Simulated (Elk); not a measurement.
**Collinear magnetic orders of CeTe2 with Elk**

Wanted: the moments of CeTe2 and the energy of each order that was tried.

Main program and level: Elk 11.2.3 (patched build); PBE with U = 6.00 eV on Ce f; all-electron APW+lo, Dirac cores, scalar-relativistic bands.

Most raw output is cut from this account.

The database entry behind the starting cell differs from later determinations by our own check (an axis about 1.1 % long against later determinations), so it need not match the best structure at ambient conditions.

## Step 1: Set-up

It takes space group P4/nmm (No. 129, tetragonal). Conventional cell: a = 4.520 Å, b = 4.520 Å, c = 9.120 Å, α = 90.00°, β = 90.00°, γ = 90.00°. Nearest to Ce lie 9 Te at 3.28 to 3.36 Å. Te has 4 Te at 3.20 Å and 4 Ce at 3.28 Å nearest. Te has 5 Ce at 3.33 to 3.36 Å nearest. Farther neighbours and most contacts between anions are not listed.

## Step 2: Run 1 (ferro ++)

Parallel moments need no larger cell; this start tests for a ferromagnetic state only. A Hubbard term is added for the open shell, at a value in common use.

Moments are seeded by fields in the spheres (the last three columns under atoms), set against the wanted direction and reduced each loop.

Input file elk.in:

```
tasks
  0
  33
  73

xctype
  20

rgkmax
  7.0

nempty
  8

swidth
  0.000735

reducebf
  0.6

epsengy
  1e-05

maxscl
  100

lmaxi
  3

spinpol
  .true.

sppath
  './'

avec
  8.54156208331 0.00000000000 0.00000000000
  0.00000000000 8.54156208331 0.00000000000
  0.00000000000 0.00000000000 17.23430225659

atoms
  2
  'Ce.in'
  2
  0.5000000000 0.0000000000 0.2600000000   0.000000 0.000000 -0.100000
  0.0000000000 0.5000000000 0.7400000000   0.000000 0.000000 -0.100000
  'Te.in'
  4
  0.0000000000 0.0000000000 0.0000000000   0.000000 0.000000 0.000000
  0.5000000000 0.5000000000 0.0000000000   0.000000 0.000000 0.000000
  0.5000000000 0.0000000000 0.6250000000   0.000000 0.000000 0.000000
  0.0000000000 0.5000000000 0.3750000000   0.000000 0.000000 0.000000

ngridk
  6 6 4

dft+u
  1 1
  1 3 0.220496 0.000000

plot3d
  0 0 0
  1 0 0
  0 1 0
  0 0 1
  23 23 46
```

The run is started by

```bash
> OMP_NUM_THREADS=4 elk
```

Wall time 15 min (4 threads of Arm Neoverse V1, shared host); peak memory 0.74 GiB; 54 min of CPU time.

Spin moment in the muffin-tin sphere by atom:

```
atom  spin moment in the muffin-tin sphere (μB)
 Ce1                                     -0.999
 Ce2                                     -0.999
 Te3                                      0.006
 Te4                                      0.006
 Te5                                      0.020
 Te6                                      0.020
```

Numbers from this step:

- density of states at the Fermi level: 0.5975 states/eV/cell
- moment between the spheres: -0.06212 μB
- magnetization: -2.010 μB
- final state: ferromagnetic

The seeded moments ended reversed as a whole, which leaves the pattern as it was.

After 32 cycles the largest moment stands at 0.999 μB.

## Step 3: Run 2 (antiferro +-)

An opposed order shows whether the pairs that it reverses prefer unlike signs.

elk.in, as its differences from that of step 2:

```diff
@@ -2,4 +2,2 @@
   0
-  33
-  73
 
@@ -45,3 +43,3 @@
   0.5000000000 0.0000000000 0.2600000000   0.000000 0.000000 -0.100000
-  0.0000000000 0.5000000000 0.7400000000   0.000000 0.000000 -0.100000
+  0.0000000000 0.5000000000 0.7400000000   0.000000 0.000000 0.100000
   'Te.in'
@@ -59,8 +57 @@
   1 3 0.220496 0.000000
-
-plot3d
-  0 0 0
-  1 0 0
-  0 1 0
-  0 0 1
-  23 23 46
```

The run is started by

```bash
> OMP_NUM_THREADS=4 elk
```

Elapsed: 12 min, on 4 threads; peak memory 0.8 GiB; 44 min of CPU time.

Spin moment in the muffin-tin sphere by atom:

```
atom  spin moment in the muffin-tin sphere (μB)
 Ce1                                     -0.998
 Ce2                                      0.998
 Te3                                      0.000
 Te4                                      0.000
 Te5                                     -0.008
 Te6                                      0.008
```

Numbers from this step:

* density of states at the Fermi level: 1.656 states/eV/cell
* moment between the spheres: 0 μB
* magnetization: 0 μB
* final state: antiferromagnetic

The seeded moments ended reversed as a whole, which leaves the pattern as it was.

It lies 161 meV a seeded atom under the first start, and its largest moment is 0.998 μB against 0.999 μB.

## Step 4: Order 3, typed as no spin polarisation

A run without seeds gives the energy of the state without moments.

elk.in, as its differences from that of step 3:

```diff
@@ -15,5 +15,2 @@
 
-reducebf
-  0.6
-
 epsengy
@@ -26,5 +23,2 @@
   3
-
-spinpol
-  .true.
 
@@ -42,4 +36,4 @@
   2
-  0.5000000000 0.0000000000 0.2600000000   0.000000 0.000000 -0.100000
-  0.0000000000 0.5000000000 0.7400000000   0.000000 0.000000 0.100000
+  0.5000000000 0.0000000000 0.2600000000   0.000000 0.000000 0.000000
+  0.0000000000 0.5000000000 0.7400000000   0.000000 0.000000 0.000000
   'Te.in'
```

The run is started by

```bash
> OMP_NUM_THREADS=4 elk
```

It took 12 min on 4 threads; peak memory 0.5 GiB.

The energy still jumps by eV from cycle to cycle: the cycles are not settling, and other mixing or another start is needed.

After 100 loops the RMS change of the potential stands at 2e-01 Ha, and it does not fall steadily.

## Step 5: Energies of the orders

These are free energies at a smearing of 0.02 eV, so its entropy term is in the differences. They are divided by the number of seeded atoms, so that cells of unlike size compare.

Orders:

```
       start        final state  typed order kept  energy over the lowest (meV a seeded atom)  largest sphere moment (μB)  net moment (μB a primitive cell)  DOS at the Fermi level (states/eV a primitive cell)  mesh matched  CPU time (s)
    ferro ++      ferromagnetic               yes                                       161.3                      0.9994                              2.01                                               0.5975           yes          3239
antiferro +-  antiferromagnetic               yes                                           0                      0.9984                                 0                                                1.656           yes          2646
```

## Step 6: What came out

```yaml
moments_largest_by_run: 0.999, 0.998 μB
spread_of_the_energies: 161 meV a seeded atom
```

No order can be named lowest. Under a U these runs may have ended in unlike orbital states: their energies lie far apart for exchange between like ions, or the runs differ in kind. The occupations were not compared, so the differences can't be taken as exchange energies. Open f shells have many stationary orbital fillings, so the state need not be the lowest, and spin-only moments miss the orbital part. With a GGA and lmaxo under 10 this build's totals carry angular errors that reach some ten meV an atom in oxides, so smaller differences are in doubt.

[Logs and program files are shortened in this print: banners, set-up blocks, solver, clock and traceback lines can be left out without a mark of their own.]

[Logs are printed without paths, hosts, clocks, repeated set-up lines and the standing remarks that a program may print on its own settings, such as how far it seeks lower states.]

[Hosts, paths, dates, database ids (printed as entryN), source tags and the programs' standing remarks are cut or masked in the printed files.]

[Where a cell is said to come from a database of computed structures, the database is the Materials Project.]
